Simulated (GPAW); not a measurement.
## Dielectric function and optical constants of AlAs

Wanted: where AlAs starts to absorb, how strongly, and its refractive index.

Program: GPAW 26.7.0. Level of theory: DFT, LDA, plane-wave PAW (GPAW data sets), scalar-relativistic, RPA, optical limit. Results are calculated unless marked as measured.

## (1) Starting point

Symmetry: F-43m, No. 216, cubic system. The conventional cell has a = 5.661 Å, b = 5.661 Å, c = 5.661 Å, α = 90.00°, β = 90.00°, γ = 90.00°. Nearest to As lie 4 Al at 2.45 Å. Al has 4 As at 2.45 Å nearest. Farther neighbours are not listed.

## (2) Ground state

First the ground state: is it a metal or has it a gap?

This step: DFT, LDA, plane-wave PAW (GPAW data sets), scalar-relativistic, ground state (GPAW 26.7.0).

Contents of gs.py:

```python
from ase import Atoms
from ase.dft.bandgap import bandgap
from gpaw import GPAW, PW, FermiDirac

atoms = Atoms(['As', 'Al'],
              cell=[[0.000000000000, 2.830400000000, 2.830400000000],
                    [2.830400000000, 0.000000000000, 2.830400000000],
                    [2.830400000000, 2.830400000000, 0.000000000000]],
              scaled_positions=[[0.750000000000, 0.750000000000, 0.750000000000],
                                [0.000000000000, 0.000000000000, 0.000000000000]],
              pbc=[True, True, True])
atoms.calc = GPAW(mode=PW(500), xc='LDA', kpts={'size': (7, 7, 7), 'gamma': True},
                  occupations=FermiDirac(0.05), maxiter=150, txt='gs.txt')
print('energy (eV)', atoms.get_potential_energy())
print('Fermi level (eV)', atoms.calc.get_fermi_level())
print('valence electrons', atoms.calc.get_number_of_electrons())
print('gap (eV)', bandgap(atoms.calc, output=None)[0])
print('direct gap (eV)', bandgap(atoms.calc, direct=True, output=None)[0])
atoms.calc.write('gs.gpw')
```

Started as:

```bash
OMP_NUM_THREADS=1 python gs.py
```

Numbers of over 12 decimals in the logs are rounded to 6 here.

Log:

```text
__  _  _
 | _ |_)|_||  |
 |__||  | ||/\| - 26.7.0

Versions:
  Python: 3.12.14
  ASE:    3.29.0
  Numpy:  2.5.5
  Scipy:  1.18.1
  Libxc:  7.0.0

Input parameters:
  mode=PW(ecut=500.0),
  kpts=MonkhorstPack(size=(7, 7, 7), gamma=True),
  maxiter=150,
  occupations=Occupations(name='fermi-dirac', width=0.05, fixmagmom=False),
  xc=XC(name='LDA')

Diagonalizing LCAO Hamiltonian
Converting LCAO to pw mode

                    As

       Al

Atoms  # Å, Bohr magnetons
|   | symbol |        x |        y |        z |    initial magnetic moments |
| 0 |     As | 4.245600 | 4.245600 | 4.245600 | ( 0.0000,  0.0000,  0.0000) |
| 1 |     Al | 0.000000 | 0.000000 | 0.000000 | ( 0.0000,  0.0000,  0.0000) |

Unit cell  # Å
| periodic |        x |        y |        z |  lengths |    angles |
|      yes | 0.000000 | 2.830400 | 2.830400 | 4.002790 | 60.000000 |
|      yes | 2.830400 | 0.000000 | 2.830400 | 4.002790 | 60.000000 |
|      yes | 2.830400 | 2.830400 | 0.000000 | 4.002790 | 60.000000 |

Number of symmetries: 24
Symmetry operations  # r_c * U_cc + t_c -> r_c
|    | kind |            matrix            |
|  0 |  E   |  1, 0, 0,  0, 1, 0,  0, 0, 1 |
|  1 |  σ   |  1, 0, 0,  0, 0, 1,  0, 1, 0 |
|  2 |  σ   |  1, 0,-1,  0, 1,-1,  0, 0,-1 |
|  3 |  C3  |  1, 0,-1,  0, 0,-1,  0, 1,-1 |
|  4 |  C3  |  1,-1, 0,  0,-1, 1,  0,-1, 0 |
|  5 |  σ   |  1,-1, 0,  0,-1, 0,  0,-1, 1 |
|  6 |  σ   |  0, 1, 0,  1, 0, 0,  0, 0, 1 |
|  7 |  C3  |  0, 1, 0,  0, 0, 1,  1, 0, 0 |
|  8 |  C2  |  0, 1,-1,  1, 0,-1,  0, 0,-1 |
|  9 |  S4  |  0, 1,-1,  0, 0,-1,  1, 0,-1 |
| 10 |  C3  |  0, 0, 1,  1, 0, 0,  0, 1, 0 |
| 11 |  σ   |  0, 0, 1,  0, 1, 0,  1, 0, 0 |
| 12 |  S4  |  0, 0,-1,  1, 0,-1,  0, 1,-1 |
| 13 |  C3  |  0, 0,-1,  0, 1,-1,  1, 0,-1 |
| 14 |  S4  |  0,-1, 1,  1,-1, 0,  0,-1, 0 |
| 15 |  C2  |  0,-1, 1,  0,-1, 0,  1,-1, 0 |
| 16 |  C3  |  0,-1, 0,  1,-1, 0,  0,-1, 1 |
| 17 |  S4  |  0,-1, 0,  0,-1, 1,  1,-1, 0 |
| 18 |  S4  | -1, 1, 0, -1, 0, 1, -1, 0, 0 |
| 19 |  C3  | -1, 1, 0, -1, 0, 0, -1, 0, 1 |
| 20 |  C3  | -1, 0, 1, -1, 1, 0, -1, 0, 0 |
| 21 |  S4  | -1, 0, 1, -1, 0, 0, -1, 1, 0 |
| 22 |  σ   | -1, 0, 0, -1, 1, 0, -1, 0, 1 |
| 23 |  C2  | -1, 0, 0, -1, 0, 1, -1, 1, 0 |

BZ-sampling:
  Number of BZ points: 343
  Number of IBZ points: 20

  Monkhorst-Pack size: [7, 7, 7]
  Monkhorst-Pack shift: [0, 0, 0]

K-points  # in reciprocal-cell coordinates
|     |                                coordinates |     weight |
|   0 | (  0.00000000,   0.00000000,   0.00000000) | 0.00291545 |
|   1 | (  0.14285714,   0.14285714,   0.00000000) | 0.01749271 |
|   2 | (  0.14285714,   0.14285714,   0.14285714) | 0.02332362 |
|   3 | (  0.28571429,   0.14285714,   0.14285714) | 0.03498542 |
|   4 | (  0.28571429,   0.28571429,   0.00000000) | 0.01749271 |
|   5 | (  0.28571429,   0.28571429,   0.14285714) | 0.06997085 |
|   6 | (  0.28571429,   0.28571429,   0.28571429) | 0.02332362 |
|   7 | (  0.42857143,  -0.28571429,  -0.28571429) | 0.03498542 |
|   8 | (  0.42857143,   0.28571429,  -0.42857143) | 0.13994169 |
|   9 | (  0.42857143,   0.28571429,  -0.28571429) | 0.06997085 |
| ... |                                            |            |
|  19 | (  0.42857143,   0.42857143,   0.42857143) | 0.02332362 |

Plane wave coefficients: 1173
Cutoff: 500.0 eV

Spin-components: 1 (collinear spins)
Bands:           8
Projectors:      10
Spin-degeneracy: 2
Datatype:        complex128

Parallelization:
  kpt:    1
  domain: 1
  band:   1

Density:
  Valence electrons: 8.0
  Components: 1
  Grid points: [21 21 21]
  Charge: 0.0  # |e|

Potential:
  Grid points: [21 21 21]

species:
  As:
    name:    Arsenic
    id:
    Z:       33.0
    valence: 5
    core:    28
    charge:  0.0  # [|e|]
    compensation charges:
      type: gauss
      rc: 0.33  # [Å]
      lmax: 2
    cutoffs:
      filter: 1.87  # [Å]
      core: 2.96  # [Å]
    projectors
    | kind |    occ | energy [eV] | rcut [Å] |
    |   4s |  2.000 |     -14.691 |    1.058 |
    |   4p |  3.000 |      -5.342 |    1.058 |
    |    s |        |      12.520 |    1.058 |
    |    p |        |      21.869 |    1.058 |
    |    d |        |       0.000 |    1.058 |

    Using partial waves for As as LCAO basis

  Al:
    name:    Aluminium
    id:
    Z:       13.0
    valence: 3
    core:    10
    charge:  0.0  # [|e|]
    compensation charges:
      type: gauss
      rc: 0.34  # [Å]
      lmax: 2
    cutoffs:
      filter: 1.91  # [Å]
      core: 2.36  # [Å]
    projectors
    | kind |    occ | energy [eV] | rcut [Å] |
    |   3s |  2.000 |      -7.830 |    1.085 |
    |   3p |  1.000 |      -2.783 |    1.085 |
    |    s |        |      19.382 |    1.085 |
    |    p |        |      24.428 |    1.085 |
    |    d |        |       0.000 |    1.085 |

    Using partial waves for Al as LCAO basis

Reference energy: -67998.329131  # eV

eigensolver:
  PPCG
  Converge bands: occupied
  niter=2

density mixing:
  MSR1-Mixer
  Pratt-step length: 0.05
  Maximum mixing coefficient: 0.75
  Old densities: 10
  SVD Regularization: 0.005
  Good broyden scale: 1.0
  Trust region scale: 1.0
  Backstep threshold: 4.0
  History deletion threshold: 6.0
  Fourier metric: weight=20.0, sigma=0.015

occupation numbers:
  Fermi-Dirac:
    width: 0.0500  # eV

poisson solver:
  ecut: 4000.0  # eV

xc functional:
  name: None

convergence criteria:
- Maximum [total energy] change in last 3 cyles: 0.0005 eV / valence electron
- Maximum integral of absolute [dens]ity change: 0.0001 electrons / valence electron
- Maximum integral of absolute [eigenst]ate change: 4e-08 eV^2 / valence electron
maximum number of iterations: 150

SCF iterations
|iter     |      energy | eigst |  dens |
|iter:   1||  -10.710372 | -0.41 |       |
|iter:   2||  -10.676240 | -2.52 | -0.82 |
|iter:   3||  -10.503754 | -1.91 | -0.85 |
|iter:   4||  -10.500598 | -3.45 | -1.49 |
|iter:   5||  -10.500359c| -4.46 | -2.05 |
|iter:   6||  -10.500351c| -5.81 | -2.83 |
|iter:   7||  -10.500352c| -7.27 | -3.67 |
|iter:   8||  -10.500352c| -7.51c| -4.10c|

Converged in 8 steps
SCF loop duration: 2.493 s (0.312 s/step)
Energy contributions relative to reference atoms: (reference = -67998.329131)

Energy contributions:
  Kinetic:          19.569179
  Coulomb:         -17.488460
  Zero:             -0.008278
  External:          0.000000
  Xc:              -12.572792
  Entropy:          -0.000000
  Spinorbit:         0.000000
  ----------------------------
  Free energy:     -10.500352
  Extrapolated:    -10.500352

dipole moment: (-6.431264, -6.431264, -6.431264)  # |e|*Ang

Fermi level: 4.781
Eigenvalues  # (at kpt = [0.000, 0.000, 0.000])
| band index |      eig [eV] | occ [0-2] |
|          0 |        -7.838 |     2.000 |
|          1 |         4.068 |     2.000 |
|          2 |         4.068 |     2.000 |
|          3 |         4.068 |     2.000 |
|          4 |         5.937 |     0.000 |
|          5 |         8.329 |     0.000 |
|          6 |         8.329 |     0.000 |
|          7 |         8.329 |     0.000 |

Gap: 1.453 eV
Transition (v -> c):
  (s=0, k=0, n=3, [0.00, 0.00, 0.00]) -> (s=0, k=16, n=4, [0.43, 0.43, 0.00])
Direct/indirect transitions are different
Direct gap: 1.869 eV
Transition at: (s=0, k=0, n=3, [0.00, 0.00, 0.00])

--- standard output ---
energy (eV) -10.500352
Fermi level (eV) 4.780619
valence electrons 8.0
gap (eV) 1.453331
direct gap (eV) 1.868912
```

Run time: 3.5 s. Hardware: 1 thread of Arm Neoverse V2, shared host; peak memory 0.13 GiB.

Read-outs, printed or worked out from the files:

- energy: -10.50 eV
- Fermi energy: 4.781 eV
- gap on the k-mesh: 1.453 eV
- direct gap on the mesh: 1.869 eV
- electrons: 8

There is a gap, 1.45 eV on this mesh (points off the mesh can give less), so no carriers' term is needed.

## (3) Bands for the response

The response needs many more empty bands than the density does.

This step: DFT, LDA, plane-wave PAW (GPAW data sets), scalar-relativistic, bands at fixed density (GPAW 26.7.0).

Contents of nscf.py:

```python
from ase.dft.bandgap import bandgap
from gpaw import GPAW, FermiDirac

calc = GPAW('gs.gpw').fixed_density(kpts={'size': (12, 12, 12), 'gamma': True}, nbands=34, convergence={'bands': 28},
                                    occupations=FermiDirac(0.001), txt='nscf.txt')
print('gap (eV)', bandgap(calc, output=None)[0])
print('direct gap (eV)', bandgap(calc, direct=True, output=None)[0])
print('top band over the Fermi level (eV)', min(calc.get_eigenvalues(kpt=k)[27] for k in range(len(calc.get_ibz_k_points()))) - calc.get_fermi_level())
calc.write('full.gpw', mode='all')
```

Started as:

```bash
OMP_NUM_THREADS=1 python nscf.py
```

Log:

```text
Diagonalizing LCAO Hamiltonian
Converting LCAO to pw mode
convergence criteria:
- Maximum integral of absolute [eigenst]ate change: 4e-08 eV^2 / valence electron
maximum number of iterations: 150

SCF iterations
|iter     |      energy | eigst |  dens |
|iter:   1||             | +3.60 |       |
|iter:   2||             | +1.89 |       |
|iter:   3||             | -0.06 |       |
|iter:   4||             | -1.37 |       |
|iter:   5||             | -2.75 |       |
|iter:   6||             | -3.79 |       |
|iter:   7||             | -4.90 |       |
|iter:   8||             | -5.82 |       |
|iter:   9||             | -6.57 |       |
|iter:  10||             | -7.24 |       |
|iter:  11||             | -7.65c|       |
SCF steps: 11
  __  _  _
 | _ |_)|_||  |
 |__||  | ||/\| - 26.7.0

Versions:
  Python: 3.12.14
  ASE:    3.29.0
  Numpy:  2.5.5
  Scipy:  1.18.1
  Libxc:  7.0.0

Input parameters:
  mode=PW(ecut=500.0),
  convergence={'bands': 28},
  gpts=array([21, 21, 21]),
  kpts=MonkhorstPack(size=(12, 12, 12), gamma=True),
  maxiter=150,
  nbands=34,
  occupations=Occupations(name='fermi-dirac', width=0.001, fixmagmom=False),
  parallel={},
  xc=XC(name='LDA')

--- standard output ---
gap (eV) 1.341451
direct gap (eV) 1.868912
top band over the Fermi level (eV) 28.346484
```

Run time: 49 s. Hardware: 1 thread; peak memory 0.2 GiB.

Numbers from this step:

| Property | Result |
| --- | --- |
| gap on the k-mesh | 1.341 eV |

## (4) Dielectric function, RPA

Transitions between filled and empty bands, summed over the zone, give the optical response, so mesh, band count and broadening shape it.

The induced potential is part of this response.

This step: DFT, LDA, plane-wave PAW (GPAW data sets), scalar-relativistic, RPA, optical limit (GPAW 26.7.0).

Contents of df.py:

```python
from gpaw.response.df import DielectricFunction

df = DielectricFunction('full.gpw', frequencies={'type': 'nonlinear', 'domega0': 0.03, 'omega2': 8},
                        ecut=80,
                        eta=0.1,
                        nbands=28,
                        txt='df.txt')
for direction in ['x']:
    df.get_dielectric_function(xc='RPA', direction=direction, filename=f'df_{direction}.csv')
```

Started as:

```bash
OMP_NUM_THREADS=1 python df.py
```

Log:

```text
Using integrator: PointIntegrator
NonLinearFrequencyDescriptor(from 0.000 to 47.973 eV, 460 points)
Nonperiodic BCs:  [False False False]
Using integrator: PointIntegrator
NonLinearFrequencyDescriptor(from 0.000 to 47.973 eV, 460 points)
Nonperiodic BCs:  [False False False]

Calculating chi0 body with:
    Ground state adapter containing:
    Number of spins: 1
    Number of kpoints: 1728
    Number of irreducible kpoints: 72
    Number of completely occupied states: 4
    Number of partially occupied states: 4

    Linear response parametrization:
    q_c: [0.0, 0.0, 0.0]
    Number of frequency points: 460
    Planewave cutoff: 80.0
    Number of bands: 28
    Number of planewaves: 65
    Broadening (eta): 0.1

Integrating chi0 body.

Symmetries of q_c:
    Direct symmetries (Uq -> q): 24
    Indirect symmetries (TUq -> q): 24
In total 48 allowed symmetries.

72 groups of equivalent kpoints. 95.833333% reduction.

Integral kind: spectral function

Calculating chi0 optical extensions with:
    Ground state adapter containing:
    Number of spins: 1
    Number of kpoints: 1728
    Number of irreducible kpoints: 72
    Number of completely occupied states: 4
    Number of partially occupied states: 4

    Linear response parametrization:
    Number of frequency points: 460
    Planewave cutoff: 80.0
    Number of bands: 28
    Number of planewaves: 65
    Broadening (eta): 0.1
Integrating chi0 head and wings.

Symmetries of q_c:
    Direct symmetries (Uq -> q): 24
    Indirect symmetries (TUq -> q): 24
In total 48 allowed symmetries.

72 groups of equivalent kpoints. 95.833333% reduction.

Integral kind: spectral function wings
```

Wall time 5.9 s (1 thread); peak memory 0.28 GiB.

Read-outs, printed or worked out from the files:

| Quantity | Value |
| --- | --- |
| electronic dielectric constant ε∞, mean over x, y and z (by symmetry where fewer were run) | 8.958 |
| main peak of Im epsilon, first axis | 4.164 eV |
| centre of weight of the strongest loss peak in the window | 15.65 eV |

Some rows of df_x.csv (energy; Re and Im without local fields; Re and Im with them):

```text
0.000000, 10.266414, -0.000000, 8.958358, 0.000000
0.555532, 10.444780, 0.066203, 9.107270, 0.055300
1.143969, 11.099182, 0.167317, 9.655172, 0.140590
1.768324, 12.839021, 0.761619, 11.137263, 0.687743
2.431988, 16.543344, 2.635139, 14.170141, 2.283514
3.138794, 17.068420, 6.443822, 13.905870, 5.334260
3.893091, 19.153981, 20.446912, 15.462839, 14.548257
4.699832, -0.776090, 20.134039, 1.702467, 16.123098
5.564682, -6.619852, 9.634145, -4.640228, 8.986365
6.494155, -4.664328, 6.346395, -2.973086, 5.990628
7.495775, -3.988083, 3.783832, -2.775356, 3.757976
8.578281, -3.033721, 2.172114, -2.269840, 2.556987
9.751884, -2.206481, 1.320906, -1.726488, 1.711673
11.028587, -1.295170, 0.605689, -1.193809, 0.792771
12.422601, -0.688388, 0.465202, -0.588996, 0.533854
13.950874, -0.301049, 0.347907, -0.187944, 0.361050
15.633783, -0.086707, 0.265179, 0.048676, 0.341019
17.496047, 0.175609, 0.185580, 0.251400, 0.226638
19.567954, 0.333242, 0.116921, 0.381557, 0.152428
```

The Im ε, E ∥ x has structure finer than the step of the table below, so its rows give means over 0.5 eV, whole bins alone (the curve runs from 0 to 19.9 eV). Peaks (eV: height): 2.94: 9.14, 4.16: 29.7, 4.79: 17.5.

Values under the direct gap are tails of Lorentzian lines. The Im ε, E ∥ x by photon energy; means over each step:

photon energy (eV), Im ε, E ∥ x and a bar:
```
      0.5        0.0 
      1.0        0.1 
      1.5        0.3 
      2.0        0.8 #
      2.5        2.3 ###
      3.0        6.8 ##########
      3.5       10.7 ################
      4.0       20.5 ##############################
      4.5       15.5 #######################
      5.0       13.5 ####################
      5.5        9.2 #############
      6.0        6.4 #########
      6.5        6.1 #########
      7.0        4.2 ######
      7.5        3.5 #####
      8.0        2.5 ####
      8.5        2.5 ####
      9.0        1.8 ###
      9.5        1.8 ###
     10.0        1.3 ##
     10.5        1.2 ##
     11.0        0.8 #
     11.5        0.8 #
     12.0        0.6 #
     12.5        0.5 #
     13.0        0.4 #
     13.5        0.4 
     14.0        0.4 
     14.5        0.3 
     15.0        0.3 
     15.5        0.3 
     16.0        0.3 
     16.5        0.2 
     17.0        0.2 
     17.5        0.2 
     18.0        0.2 
     18.5        0.2 
     19.0        0.2 
     19.5        0.2
```

The Re ε, E ∥ x by photon energy:

```csv
photon energy (eV),"Re ε, E ∥ x"
0.0,8.96
0.5,9.08
1.0,9.47
1.5,10.3
2.0,11.2
2.5,13.8
3.0,12.3
3.5,14.1
4.0,16.7
4.5,0.874
5.0,-3.79
5.5,-4.39
6.0,-3.30
6.5,-3.00
7.0,-3.33
7.5,-2.79
8.0,-2.45
8.5,-2.15
9.0,-1.99
9.5,-1.85
10.0,-1.60
10.5,-1.40
11.0,-1.22
11.5,-1.05
12.0,-0.839
12.5,-0.593
13.0,-0.432
13.5,-0.334
14.0,-0.184
14.5,-0.121
15.0,0.0104
15.5,0.0673
16.0,0.0759
16.5,0.108
17.0,0.196
17.5,0.251
18.0,0.329
18.5,0.308
19.0,0.338
19.5,0.369
```

The refractive index n and extinction k by photon energy:

```
photon energy (eV)      n       k
                 0   2.99       0
                 1   3.08  0.0186
                 2   3.35   0.110
                 3   3.69    1.14
                 4   4.59    2.09
                 5   2.16    2.91
                 6   1.29    2.23
                 7  0.976    2.07
                 8  0.658    1.70
                 9  0.545    1.51
                10  0.447    1.34
                11  0.351    1.16
                12  0.276   0.957
                13  0.271   0.711
                14  0.339   0.547
                15  0.403   0.390
                16  0.443   0.347
                17  0.502   0.237
                18  0.596   0.164
                19  0.605   0.165
```

The reflectivity at normal incidence, E ∥ x has structure finer than the step of the table below, so its rows give means over 1 eV, whole bins alone (the curve runs from 0 to 19.9 eV). Peaks (eV: height): 4.2: 60.0, 4.9: 55.6, 6.8: 55.0, 7.9: 55.6, 10.0: 55.3, 11.0: 55.7, 12.0: 56.6.

Reflectivity at normal incidence, E ∥ x against photon energy; means over each step:

```csv
photon energy (eV),"reflectivity at normal incidence, E ∥ x (%)"
1,26.1
2,30.2
3,37.3
4,48.5
5,51.5
6,50.3
7,52.1
8,50.1
9,48.8
10,49.9
11,52.1
12,52.7
13,47.6
14,38.3
15,25.0
16,19.7
17,13.2
18,8.49
19,7.21
```

The Im ε, E ∥ x has structure finer than the step of the table below, so its rows give means over 1 eV, whole bins alone (the curve runs from 0 to 19.9 eV). Peaks (eV: height): without local fields 4.1: 37.3, 4.7: 20.6; with local fields 2.9: 9.14, 4.2: 29.7, 4.8: 17.5.

Values under the direct gap are tails of Lorentzian lines. The Im ε, E ∥ x by photon energy; means over each step:

| photon energy (eV) | without local fields | with local fields |
| --- | --- | --- |
| 1 | 0.148 | 0.125 |
| 2 | 1.07 | 0.940 |
| 3 | 7.96 | 6.60 |
| 4 | 21.7 | 17.2 |
| 5 | 15.0 | 13.0 |
| 6 | 7.66 | 6.91 |
| 7 | 4.45 | 4.45 |
| 8 | 2.65 | 2.74 |
| 9 | 1.77 | 2.02 |
| 10 | 1.13 | 1.42 |
| 11 | 0.701 | 0.926 |
| 12 | 0.463 | 0.585 |
| 13 | 0.376 | 0.426 |
| 14 | 0.317 | 0.348 |
| 15 | 0.300 | 0.305 |
| 16 | 0.228 | 0.301 |
| 17 | 0.180 | 0.226 |
| 18 | 0.191 | 0.220 |
| 19 | 0.131 | 0.196 |

From ε follow the optical constants at some laser and lamp lines:

```csv
wavelength (nm),n,k,R (%),1/α
1550,3.05,0.014,25.6,8.9 µm
800,3.23,0.044,27.8,1.4 µm
532,3.67,0.169,32.8,251 nm
450,4.09,0.475,37.4,75 nm
365,3.92,1.301,39.4,22 nm
308,4.66,2.244,49.7,11 nm
248,2.16,2.910,53.2,6.8 nm
```

Below the direct gap, k and the depth come from the tails of the Lorentzian lines, not from transitions.

Rows near the edge hang on the gap, which this functional as a rule makes too small, and phonon-assisted absorption is left out.

## (5) Outcome

```json
{"electronic dielectric constant ε∞, mean over x, y and z (by symmetry where fewer were run) (RPA)": "8.96", "main peak of Im epsilon, first axis": "4.16 eV", "centre of weight of the strongest loss peak in the window, first axis": "15.6 eV"}
```

At this level (LDA, RPA) AlAs has ε∞ = 8.96 and n = 3.05 at 1550 nm, and Im ε peaks at 4.2 eV. On the mesh the gap is 1.34 eV and the least direct gap 1.87 eV, so on this mesh the band edges lie at different points. Local fields change the static value along x from 10.27 to 8.96 (-13 %). Distinct maxima of Im ε, read by a parabola through the highest points, lie at 2.95 eV (9.2), 4.16 eV (30), 4.79 eV (18) and 6.25 eV (7.3). Excitons and phonon-assisted transitions are missing; LDA gaps are as a rule too small, which pulls the onset down and ε∞ up. The sum runs over mesh points, so small or evenly spaced maxima can still be ripples of the mesh.

[Machine, clock and banner lines and Python warnings are left out of the logs.]

[Logs are printed without paths, hosts, clocks, repeated set-up lines and the standing remarks that a program may print on its own settings, such as how far it seeks lower states.]

[Hosts, paths, dates, database ids (printed as entryN), source tags and the programs' standing remarks are cut or masked in the printed files.]
